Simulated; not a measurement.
# Ge_O (−1) in a 72-atom cell of ZnO (P6_3mc), part 2 of 2

How does the lattice of ZnO (P6_3mc) respond to Ge_O at charge −1, and which states lie at the filling edge? The model is a cell of 72 host atoms with 1 O taken out and 1 Ge put in.

Plane-wave PAW DFT, r2SCAN; relaxation and single points of a defect supercell at fixed charge in a uniform background.

So far: The structure; Relaxation, r2SCAN.

### 3. Single point

Level of this step: plane-wave PAW DFT, r2SCAN; single point of a charged defect supercell on the structure relaxed with r2SCAN; PAW set soft_1.

The relaxed structure is kept and the sampling changed to a 2×2×2 shifted mesh. This run also reports how far each state near the gap is spread, and the spin density at the nuclei.

The sampling is now a 2×2×2 shifted mesh.

File qm1_M1.point/input.yaml:

```yaml
crystal:
  checkpoint: "../qm1_M1.relax.run"
  host: checkpoint
total_charge: -1
basis:
  ecutwfc: 500
  xc_grid: 2
hamiltonian:
  xc: r2scan
  pseudopotentials: { kind: paw, paw: { folder: soft_1 } }
kpoints:
  mp_grid: { grid: [2, 2, 2], shift: [0.5, 0.5, 0.5] }
magnetization:
  spin_polarized: true
  initial_magnetization: 1
  spin_locking: { lock_magnetization: hard }
scf:
  occupations: { method: fermi_dirac, width: 0.01 }
  max_iter: 100
output:
  forces: true
  eigenvalues: true
  charged_corrections:
    epsilon: [5.3, 5.3, 5.34]
    static_epsilon: [10.07, 10.07, 10.93]
    defect_position: [0.555556, 0.444444, 0.439946]
  eigenstates: { localisation: true }
  populations: true
  efg: {}
checkpoint:
  read: "../qm1_M1.relax.run"
  write: "../qm1_M1.point.run"
  compress: false
  write_wavefunctions: false
  write_every: 100000
```

Run with:

```
$ dft run input.yaml --threads 4 --pin off --max-ram 15073MiB --backend cpu --events-out ev --progress --plain --runs-dir out
```

Numbers of over 12 decimals in the logs are rounded to 6 here.

What it wrote:

```text
[...]
crystal.checkpoint: the structure is that of <dir>, a `relax` run, at its step 8: its result, under r2scan at a charge of -1 e; 72 atoms read, 0 with a starting moment; crystal.structure_sha256 for this input is
[...]
Crystal: 72 atoms, lattice volume = 850.248 Å³
Basis set: ecut = 500 eV, 21561 PW (Γ), exchange–correlation on 144×144×160 points (8 copies of the dense FFT grid, shifted against one another)
Bands: 401, of which v1, the nominal top of the filled ones, is band 329 counted from 1 (328 counted from 0)
Symmetry: 1 space group operations
[...]
k-points: 4 of 8 (time reversal used)
[...]
Stability of the state it starts from, as read at its close in the collinear treatment: not read, because the mixer in use, unlike msr1, does not test its closes by its own steps (another_mixer); its run was given moments
Starting moments: Σ|m| = 1 μB on 72 of 72 sites; this step starts from the density that it was given
[...]
SCF iter  15: F=-143938.150582 eV  HF=-143938.150582 eV  |F-HF|=1.07e-8  |Δ(HF+E_count)|=   2.19e-8  Δρ=1.06e-6 (↑9.99e-7 ↓1.06e-6)  dr2=3.48e-8  dr2_τ=9.42e-11  dr2_m=4.10e-10  M=1.000 μB ∫|m|=1.121 μB  ethr=1.24e-11  ⟨swp⟩=4.1  Hψ=10944  notcnv=0
SCF 1 converged in 15 iterations: F = -143938.150582 eV  dr2 = 3.48e-8
[...]
this state was not tested for a lower state beside it, because the mixer in use, unlike msr1, does not test its closes by its own steps (another_mixer; see scf.mixing.algorithm and scf.lower_state_search)
SCF converged after 15 iterations
Magnetization: 1.0000 μB (329.0000 up, 328.0000 down)
Absolute magnetization: 1.1331 μB (∫|ρ↑−ρ↓|, with the PAW one-centre terms)
[...]
Per-site moments (μB) at R_I (Å): [(4.053827796208295e-5, 0.808757), (6.720659230710752e-5, 0.809204), (0.0036155, 0.791425), [... 69 left out ...]
Free energy (F): -143938.150582 eV
[...]
Internal energy: -143938.150278 eV  (E = F + TS)
E sigma→0 (E₀):  -143938.150430 eV
Entropy (-TS):   -0.000304 eV (-0.004 meV/atom)
Fermi energy:    8.968169 (↑ 9.077616, ↓ 8.968169) eV
[...]
--- Forces (eV/Å), atoms counted from 1 ---
  atom   1  Zn    -0.02832332     0.00493483     0.00432350
  atom   2  Zn     0.00772244    -0.00190563    -0.01000617
  [... 8 atoms left out ...]
  atom  11  O     -0.01608558     0.00975651    -0.00673891
  [... 15 atoms left out ...]
  atom  27  O     -0.04173400     0.03061988    -0.01144172
  [... 2 atoms left out ...]
  atom  30  Zn    -0.03589980    -0.06193491     0.00980499
  [... 2 atoms left out ...]
  atom  33  Zn    -0.04465849    -0.00229698    -0.04078659
  [... 1 atom left out ...]
  atom  35  Ge     0.08109097     0.05595581     0.06177324
  [... 1 atom left out ...]
  atom  37  Zn     0.01725908     0.01963695     0.01799553
  atom  38  Zn    -0.04380864    -0.03026667     0.00069415
  [... 4 atoms left out ...]
  atom  43  O      0.01383343    -0.03342643    -0.00086444
  [... 15 atoms left out ...]
  atom  59  O      0.06762336    -0.01784140    -0.02838909
  [... 2 atoms left out ...]
  atom  62  Zn    -0.06832983    -0.07063669    -0.04434593
  [... 10 atoms left out ...]
  max |Σ_I F_I| component: 7.58e-3 eV/Å
--- PAW observables at the nuclei: V_zz in 10²¹ V/m², potentials from the cell's mean, atoms counted from 1 ---
  [... 20 lines on atoms farther from the defect left out ...]
  atom  11  O  V_zz =    +1.677394   η = 0.8522   by run symmetry: allowed
            electrostatic potential = -624.195785 V   contact ρ = 2155.835832 e/Å³   contact ρ_s (e/Å³): all electrons +0.397658, valence +0.461469
  [... 30 lines on atoms farther from the defect left out ...]
  atom  27  O  V_zz =    +1.436338   η = 0.8102   by run symmetry: allowed
[...]
atom  30  Zn V_zz =    -2.429242   η = 0.2319   by run symmetry: allowed
[...]
atom  33  Zn V_zz =    -1.204432   η = 0.5683   by run symmetry: allowed
[...]
atom  35  Ge V_zz =   +23.070532   η = 0.1654   by run symmetry: allowed
[...]
atom  37  Zn V_zz =    +3.026470   η = 0.1685   by run symmetry: allowed
[...]
atom  38  Zn V_zz =    +5.555447   η = 0.2610   by run symmetry: allowed
[...]
atom  43  O  V_zz =    +1.527004   η = 0.6341   by run symmetry: allowed
[...]
atom  59  O  V_zz =    -1.740285   η = 0.8642   by run symmetry: allowed
[...]
atom  62  Zn V_zz =    -1.748135   η = 0.4446   by run symmetry: allowed
[...]
F Makov-Payne    = n/a  (the rows are of the electrons' constant alone; dft place-levels tells what screens the charge)
[...]
--- Band table (eV; the first three rows and the last of 8) ---
[...]
[... further k-points left out ...]
--- Löwdin populations: 72 sites ---
  site symbol       q [e]    m [muB]
     0     Zn     10.5223    -0.0007
     1     Zn     10.5217    -0.0003
  [... 8 atoms left out ...]
    10      O      7.3053     0.0425
  [... 15 atoms left out ...]
    26      O      7.3058     0.0444
  [... 2 atoms left out ...]
    29     Zn     10.5931     0.0154
  [... 2 atoms left out ...]
    32     Zn     10.5857    -0.0015
  [... 1 atom left out ...]
    34     Ge     15.7021     0.6673
  [... 1 atom left out ...]
    36     Zn     10.5323    -0.0022
    37     Zn     10.5702     0.0339
  [... 4 atoms left out ...]
    42      O      7.3028     0.0508
  [... 15 atoms left out ...]
    58      O      7.3101     0.0317
  [... 2 atoms left out ...]
    61     Zn     10.6006     0.0059
  [... 10 atoms left out ...]
  spilling = 0.009197 (of n_electrons = 657.000000)
```

It took 9.1 min on 4 threads of Arm Neoverse V2, shared host; peak memory 8.4 GiB.

The column dr2 measures how far the density is from self-consistency, as an energy; F and HF (Harris–Foulkes) agree once it is small.

Under r2SCAN at a 2×2×2 shifted mesh the largest force component on this structure is 0.08 eV/Å.

From eigenstates.tsv, first k-point; energies on the run's zero. The participation number counts the atoms that a state is spread over, of 72; bands count from 0.

```tsv
spin	band	energy (eV)	occupation	participation	largest share on	share
down	322	6.679	1.00	55.6	O60	0.04
down	323	6.698	1.00	50.7	O44	0.04
down	324	6.813	1.00	55.5	O20	0.04
down	325	6.876	1.00	56.2	O52	0.03
down	326	8.522	1.00	8.0	Ge35	0.30
down	327	8.583	1.00	7.9	Ge35	0.30
down	328	9.261	0.00	7.5	Ge35	0.31
down	329	9.976	0.00	65.2	Ge35	0.05
down	330	10.794	0.00	56.8	Ge35	0.04
down	331	10.878	0.00	56.0	O39	0.03
down	332	11.082	0.00	67.4	O19	0.02
up	323	6.688	1.00	50.5	O44	0.04
up	324	6.805	1.00	55.1	O20	0.04
up	325	6.864	1.00	55.2	O52	0.03
up	326	8.326	1.00	6.8	Ge35	0.33
up	327	8.415	1.00	7.6	Ge35	0.30
up	328	8.486	1.00	7.3	Ge35	0.31
up	329	9.956	0.00	66.8	Ge35	0.04
up	330	10.723	0.00	59.0	O48	0.03
up	331	10.862	0.00	56.2	O39	0.03
up	332	11.067	0.00	67.8	O19	0.02
up	333	11.581	0.00	58.2	O52	0.03
```

Under r2SCAN at the first k-point of a 2×2×2 shifted mesh, the highest filled state is spin down, spread over 8 of 72 atoms, and the lowest empty one, 0.68 eV above it, is spin down, spread over 8 of 72 atoms.

Löwdin populations of the atoms near the centre, and their excess over far atoms of the same element, which can also hold differences between inequivalent host sites (the log counts sites from 0):

```tsv
atom	distance from the centre (Å)	electrons	excess
Ge35	0.12	15.702	-
Zn62	2.23	10.601	0.079
Zn30	2.24	10.593	0.072
Zn38	2.28	10.570	0.049
Zn33	2.40	10.586	0.064
Zn37	3.05	10.532	0.011
O27	3.27	7.306	-0.019
O59	3.27	7.310	-0.014
```

The largest moments in the atoms' spheres: Ge35 0.16, O43 0.05, O27 0.04, O11 0.04, Zn38 0.04, O59 0.03 μB.

Contact couplings A = (2/3) μ0 ge μB gN μN ρs / (2S h), for each element's most abundant magnetic isotope:

```tsv
atom	isotope	distance from the centre (Å)	contact spin density (e/Å³)	A (MHz)
Zn38	67Zn	2.28	3.36	139.7
Zn30	67Zn	2.24	1.51	62.9
O27	17O	3.27	0.541	-48.6
O43	17O	3.28	0.526	-47.2
O11	17O	3.29	0.398	-35.7
O59	17O	3.27	0.377	-33.8
Zn62	67Zn	2.23	0.460	19.1
O36	17O	3.39	0.189	-17.0
Zn33	67Zn	2.40	-0.358	-14.9
Zn46	67Zn	4.98	0.300	12.5
```

From the caveats of place-levels on the r2SCAN run of this state at a 2×2×2 shifted mesh, each cut to its opening words:

- charge −1 (1 μB): it parts from the run at its places by a charge that spreads by about 1.6 Å along one vector (1.5 Å or more is wide), by the spins about the atoms, where the [...]
- charge −1 (1 μB): a band-filling correction moves a carrier to the host's band edge, which changes its energy by -0.555 eV
- charge −1 (1 μB): its displacements don't fall off away from the defect: farther atoms stand 0.052 Å off the host's places
- charge −1 (1 μB): flagged: stability check not made

### 4. Results

| Property | Result |
| --- | --- |
| charge | −1 |
| total moment | 1.00 μB, locked in the input |
| energy gained in the first finished relaxation of this state as set up | 5.13 eV, from the randomly displaced start |
| largest displacement from the ideal sites | 0.42 Å |
| neighbours of Ge35 | Zn 2.28, Zn 2.28, Zn 2.28, Zn 2.33, Zn 3.17, O 3.26, O 3.28, O 3.28, O 3.29, O 3.30 Å |
| move of Ge35 off its site | 0.12 Å |
| highest filled state at the first k-point | spin down, spread over 8 of 72 atoms |
| lowest empty state at the first k-point | 0.68 eV above it, spin down, spread over 8 of 72 atoms |

**Reading.** At charge −1 the cell relaxes by 5.13 eV from its start (a figure that depends in part on that start) in its first finished relaxation; after the last one (r2SCAN) atoms stand up to 0.42 Å from the ideal sites; at the first k-point the highest filled state is spread over 8 of 72 atoms and the lowest empty one lies 0.68 eV above it. place-levels (r2SCAN) holds charge −1 at 1 μB, and puts (0/−1) at 1.35 eV (with band filling) (no change of the lowest state) and (−1/−2) at 1.34 eV (with band filling) (no change of the lowest state) above the valence top, with a gap of 1.23 eV. The energy fell by 5.132 eV from the randomly displaced start; against the sites as typed, Zn33 ends farthest off, by 0.42 Å, once the mean shift is taken out. Against a neutral run at the same places, place-levels reads the difference in charge as wide (1.63 Å where it is widest against the cell, wide from 1.46 Å); the carrier so read can be that of either run. Under r2SCAN at a 2×2×2 shifted mesh, the place-levels run that reads this state adds a band-filling term of -0.55 eV, which it does where it finds carriers beyond a band edge of the host. Keep in mind: r2SCAN makes the gap too small and tends to spread out bound carriers.

[Logs are printed without paths, hosts, clocks, repeated set-up lines and the standing remarks that a program may print on its own settings, such as how far it seeks lower states.]

[Hosts, paths, dates, database ids (printed as entryN), source tags and the programs' standing remarks are cut or masked in the printed files.]

[A defect's name tells the site on which it was built; relaxed atoms can leave that site.]

[For some hosts the program warned that the k-mesh of the response run may be too coarse for force constants and the static dielectric constant; such warnings are not shown here.]
